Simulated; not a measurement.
# The vacancy V_C in C (Fd-3m) at charge +1, part 2 of 2

One charge state (+1) of a vacancy in C (Fd-3m), run in a cell of 128 host atoms with 1 C taken out.

Plane-wave PAW DFT, PBEsol; relaxation and single points of a defect supercell at fixed charge in a uniform background.

So far: Starting point; Relaxing the atoms, PBEsol.

### Step 3. Levels and charges at this geometry

Level of this step: plane-wave PAW DFT, PBEsol; single point of a charged defect supercell on the structure relaxed with PBEsol; PAW set soft_1.

Defect states can disperse in a cell of this size, so the energy is taken again at a 2×2×2 shifted mesh, on the relaxed structure. This run also reports how far each state near the gap is spread, and the spin density at the nuclei.

The sampling is now a 2×2×2 shifted mesh.

qp1_M3.point/input.yaml reads:

```yaml
crystal:
  checkpoint: "../qp1_M3.relax.run"
  host: checkpoint
total_charge: 1
basis:
  ecutwfc: 420
  xc_grid: 2
hamiltonian:
  xc: pbesol
  pseudopotentials: { kind: paw, paw: { folder: soft_1 }, xc_functional: pbe }
kpoints:
  mp_grid: { grid: [2, 2, 2], shift: [0.5, 0.5, 0.5] }
magnetization:
  spin_polarized: true
  initial_magnetization: 3
  spin_locking: { lock_magnetization: hard }
scf:
  occupations: { method: fermi_dirac, width: 0.01 }
  max_iter: 100
output:
  forces: true
  eigenvalues: true
  charged_corrections:
    epsilon: 5.87
    static_epsilon: 5.87
    defect_position: [0.5, 0.5, 0.5]
  eigenstates: { localisation: true }
  populations: true
  efg: {}
checkpoint:
  read: "../qp1_M3.relax.run"
  write: "../qp1_M3.point.run"
  compress: false
  write_wavefunctions: false
  write_every: 100000
```

Launch:

```bash
$ dft run input.yaml --threads 8 --pin off --max-ram 15073MiB --backend cpu --events-out ev --progress --plain --runs-dir out
```

Numbers of over 12 decimals in the logs are rounded to 6 here.

What it wrote:

```text
[...]
Warning: at least one further symmetry operation maps every atom of the structure, as the run holds it, onto an atom to within 2.72e-5 (fractional), and is not used: no operation is sought that the atoms, as the run holds them, miss by more than 2.00e-5, [...]
crystal.checkpoint: the structure is that of <dir>, a `relax` run, at its step 11: its result, under pbesol at a charge of 1 e; 127 atoms read, 0 with a starting moment; crystal.structure_sha256 for this input is
[...]
Crystal: 127 atoms, lattice volume = 718.100 Å³
Basis set: ecut = 420 eV, 14163 PW (Γ), exchange–correlation on 144×144×144 points (8 copies of the dense FFT grid, shifted against one another)
Bands: 382, of which v1, the nominal top of the filled ones, is band 254 counted from 1 (253 counted from 0)
Symmetry: 1 space group operations
[...]
k-points: 4 of 8 (time reversal used)
[...]
Stability of the state it starts from, as read at its close in the collinear treatment: not read negative (Ritz values of 1 − χ₀K, real part plus size of imaginary part, from 0.43 to 1.1, by its mixing steps under no symmetry); [...]
Starting moments: Σ|m| = 3 μB on 127 of 127 sites; this step starts from the density that it was given
[...]
iter 1 solved again at ethr=4.17e-5 eV; its pass at ethr=3.10e-3 eV (dr2=2.11e-1 eV) is discarded
[...]
SCF iter  13: F=-31333.018558 eV  HF=-31333.018558 eV  |F-HF|=5.82e-10  |Δ(HF+E_count)|=   1.23e-9  Δρ=2.41e-7 (↑2.41e-7 ↓1.20e-7)  dr2=8.29e-10  dr2_m=8.66e-11  M=3.000 μB ∫|m|=3.099 μB  ethr=1.97e-11  ⟨swp⟩=12.4  Hψ=14086  notcnv=0
SCF 1 converged in 13 iterations: F = -31333.018558 eV  dr2 = 8.29e-10
[...]
SCF converged after 13 iterations
[...]
Magnetization: 3.0000 μB (255.0000 up, 252.0000 down)
Absolute magnetization: 3.1008 μB (∫|ρ↑−ρ↓|, with the PAW one-centre terms)
[...]
Per-site moments (μB) at R_I (Å): [(0.00666036, 0.633768), (0.00621225, 0.633768), (0.00638653, 0.633859), [... 124 left out ...]
Free energy (F): -31333.018558 eV
[...]
Internal energy: -31333.013441 eV  (E = F + TS)
E sigma→0 (E₀):  -31333.015999 eV
Entropy (-TS):   -0.005116 eV (-0.040 meV/atom)
Fermi energy:    13.652449 (↑ 14.580937, ↓ 12.723961) eV
[...]
--- Forces (eV/Å), atoms counted from 1 ---
  atom   1  C     -0.05976097     0.15835913    -0.06294398
  atom   2  C      0.02219823    -0.13073795     0.02510857
  [... 51 atoms left out ...]
  atom  54  C     -0.09873639    -0.15178073     0.30224287
  [... 6 atoms left out ...]
  atom  61  C      0.03138304     0.04871086    -0.06558135
  [... 15 atoms left out ...]
  atom  77  C     -0.01048844     0.17902178    -0.00932641
  atom  78  C      0.06151228     0.03632810     0.06074347
  atom  79  C     -0.18980560     0.18031663    -0.05662814
  [... 4 atoms left out ...]
  atom  84  C      0.30239611    -0.14704019    -0.09883854
  atom  85  C     -0.07304277    -0.23316050    -0.07033058
  [... 4 atoms left out ...]
  atom  90  C     -0.06827220     0.04660024     0.03584579
  [... 17 atoms left out ...]
  atom 108  C     -0.05496390     0.17819849    -0.18856526
  [... 7 atoms left out ...]
  atom 116  C     -0.10707261     0.15348300    -0.05762320
  [... 11 atoms left out ...]
  max |Σ_I F_I| component: 9.59e-6 eV/Å
--- PAW observables at the nuclei: V_zz in 10²¹ V/m², potentials from the cell's mean, atoms counted from 1 ---
  [... 106 lines on atoms farther from the defect left out ...]
  atom  54  C  V_zz =    +0.759822   η = 0.2338   by run symmetry: allowed
            electrostatic potential = -419.646066 V   contact ρ = 861.009886 e/Å³   contact ρ_s (e/Å³): all electrons +0.951322, valence +1.308095
  [... 12 lines on atoms farther from the defect left out ...]
  atom  61  C  V_zz =    +0.487788   η = 0.2355   by run symmetry: allowed
[...]
atom  77  C  V_zz =    +0.560963   η = 0.4771   by run symmetry: allowed
[...]
atom  78  C  V_zz =    +2.141941   η = 0.0758   by run symmetry: allowed
[...]
atom  79  C  V_zz =    +0.678522   η = 0.0592   by run symmetry: allowed
[...]
atom  84  C  V_zz =    +0.761642   η = 0.2329   by run symmetry: allowed
[...]
atom  85  C  V_zz =    -0.514441   η = 0.1670   by run symmetry: allowed
[...]
atom  90  C  V_zz =    +0.489211   η = 0.2336   by run symmetry: allowed
[...]
atom 108  C  V_zz =    +0.677767   η = 0.0593   by run symmetry: allowed
[...]
atom 116  C  V_zz =    -0.538395   η = 0.3900   by run symmetry: allowed
[...]
--- Charged-cell corrections in eV (Makov–Payne, q = +1.000 e, ε = 5.870) ---
[...]
E_corr1          = +0.395605  (monopole, q²α_M/2εL)
[...]
--- Band table (eV; the first three rows and the last of 8) ---
[...]
[... further k-points left out ...]
--- Löwdin populations: 127 sites ---
  site symbol       q [e]    m [muB]
     0      C      3.9784     0.0101
     1      C      3.9784     0.0093
  [... 51 atoms left out ...]
    53      C      4.0212     0.4767
  [... 6 atoms left out ...]
    60      C      3.9732    -0.0130
  [... 15 atoms left out ...]
    76      C      3.9717     0.0029
    77      C      3.9904     0.1419
    78      C      3.9718     0.0002
  [... 4 atoms left out ...]
    83      C      4.0211     0.4764
    84      C      4.0553     0.6237
  [... 4 atoms left out ...]
    89      C      3.9732    -0.0130
  [... 17 atoms left out ...]
   107      C      3.9719     0.0002
  [... 7 atoms left out ...]
   115      C      3.9726    -0.0104
  [... 11 atoms left out ...]
  spilling = 0.003399 (of n_electrons = 507.000000)
```

Elapsed: 4.7 min, on 8 threads of Arm Neoverse N1, shared host; peak memory 9.1 GiB.

Reading the cycles: dr2 is the Hartree energy of the density residual (eV), the measure of convergence; HF is the Harris–Foulkes estimate of the energy, which meets the free energy F at convergence.

Under PBEsol at a 2×2×2 shifted mesh the largest force component on this structure is 0.30 eV/Å, so it isn't at rest in these settings.

States next to the filling edge at the first k-point, on the run's own zero (eigenstates.tsv). The participation number counts the atoms that a state is spread over, of 127; bands count from 0.

```csv
spin,band,energy (eV),occupation,participation,largest share on,share
down,245,11.773,1.00,104.0,C59,0.02
down,246,11.785,1.00,97.1,C65,0.02
down,247,11.986,1.00,18.9,C78,0.15
down,248,11.991,1.00,114.7,C4,0.01
down,249,12.108,1.00,113.2,C54,0.02
down,250,12.445,1.00,120.2,C85,0.02
down,251,12.921,0.00,117.0,C84,0.01
down,252,13.063,0.00,114.5,C78,0.01
down,253,15.300,0.00,6.3,C78,0.37
down,254,15.580,0.00,5.7,C84,0.29
down,255,15.614,0.00,5.7,C85,0.39
up,249,12.055,1.00,112.1,C10,0.02
up,250,12.387,1.00,112.4,C85,0.02
up,251,12.842,1.00,107.9,C84,0.02
up,252,12.988,1.00,106.6,C78,0.03
up,253,14.397,1.00,4.9,C85,0.43
up,254,14.588,0.34,6.5,C54,0.27
up,255,14.780,0.00,6.3,C78,0.37
up,256,17.929,0.00,116.9,C126,0.01
up,257,17.939,0.00,121.8,C126,0.01
up,258,17.942,0.00,118.8,C43,0.01
up,259,18.000,0.00,118.2,C74,0.01
```

Valence electrons by atom (Löwdin), nearest atoms first, with the excess over far atoms of the same element, which can also hold differences between inequivalent host sites (the log counts sites from 0):

```csv
atom,distance from the centre (Å),electrons,excess
C78,1.62,3.990,0.012
C84,1.66,4.021,0.043
C54,1.66,4.021,0.043
C85,1.67,4.055,0.077
C108,2.47,3.972,-0.007
C79,2.47,3.972,-0.007
C90,2.49,3.973,-0.005
C61,2.49,3.973,-0.005
```

The largest moments in the atoms' spheres: C85 0.27, C54 0.21, C84 0.21, C78 0.07, C87 0.03, C117 0.03 μB.

Contact couplings A = (2/3) μ0 ge μB gN μN ρs / (2S h), for each element's most abundant magnetic isotope:

```csv
atom,isotope,distance from the centre (Å),contact spin density (e/Å³),A (MHz)
C85,13C,1.67,1.12,62.3
C54,13C,1.66,0.951,52.8
C84,13C,1.66,0.950,52.8
C78,13C,1.62,0.479,26.6
C87,13C,3.88,0.185,10.3
C117,13C,3.88,0.185,10.3
C93,13C,3.88,0.183,10.2
C24,13C,3.89,0.158,8.8
C113,13C,3.88,0.158,8.8
C89,13C,3.88,0.154,8.5
```

From the caveats of place-levels on the PBEsol run of this state at a 2×2×2 shifted mesh, each cut to its opening words:

- charge +1 (3 μB): it parts from the run at its places by a charge that spreads by about 3.3 Å along one vector (1.4 Å or more is wide), by its potential at epsilon 5.87, taken [...]
- charge +1 (3 μB): its alignment with the host at atomic sites is doubtful: the mean over the far sites moves by +0.0595 eV from their farther parts to their nearer, more than [...]
- charge +1 (3 μB): its moments are held at its close (magnetization.spin_locking), by a field of 0.928 eV a Bohr magneton, and its energy and levels are of the state that this [...]

### Step 4. Outcome

```yaml
charge: +1
total_moment: 3.00 μB, locked in the input
energy_over_the_lowest_state_of_this_charge_uncorrected: 1.61 eV
energy_gained_in_the_first_finished_relaxation_of_this_state_as_set_up: 7.25 eV, from the randomly displaced start
largest_displacement_from_the_ideal_sites: 0.13 Å
atoms_nearest_to_the_centre: C 1.62, C 1.66, C 1.66, C 1.67, C 2.47, C 2.47, C 2.49, C 2.49, C 2.49, C 2.51, C 2.51, C 2.51, C 2.51, C 2.51 Å
correction_by_place_levels_image_charge_and_alignment_pbesol: 0.03 eV
states_at_the_filling_edge: filled in part
```

What this shows: At charge +1 the cell relaxes by 7.25 eV from its start (a figure that depends in part on that start) in its first finished relaxation; after the last one (PBEsol) atoms stand up to 0.13 Å from the ideal sites. place-levels (PBEsol) holds charge +1 at 1 μB (lowest) and 3 μB (1.50 eV over the lowest), and puts (+2/+1) at 0.00 eV (with band filling) and (+1/0) at 0.77 eV above the valence top, with a gap of 4.02 eV. Another run of this charge, with another spin or start, lies 1.61 eV lower under PBEsol at a 2×2×2 shifted mesh, so this is not the ground state. The energy fell by 7.255 eV from the randomly displaced start; against the sites as typed, C85 ends farthest off, by 0.13 Å, once the mean shift is taken out. Under PBEsol at a 2×2×2 shifted mesh, some levels at the filling edge are filled in part, under a smearing of 0.01 eV. What this leaves open: PBEsol makes the gap too small and tends to spread out bound carriers; force components of up to 0.30 eV/Å remain in a run at the final settings.

[Logs are printed without paths, hosts, clocks, repeated set-up lines and the standing remarks that a program may print on its own settings, such as how far it seeks lower states.]

[Hosts, paths, dates, database ids (printed as entryN), source tags and the programs' standing remarks are cut or masked in the printed files.]

[A defect's name tells the site on which it was built; relaxed atoms can leave that site.]

[For some hosts the program warned that the k-mesh of the response run may be too coarse for force constants and the static dielectric constant; such warnings are not shown here.]
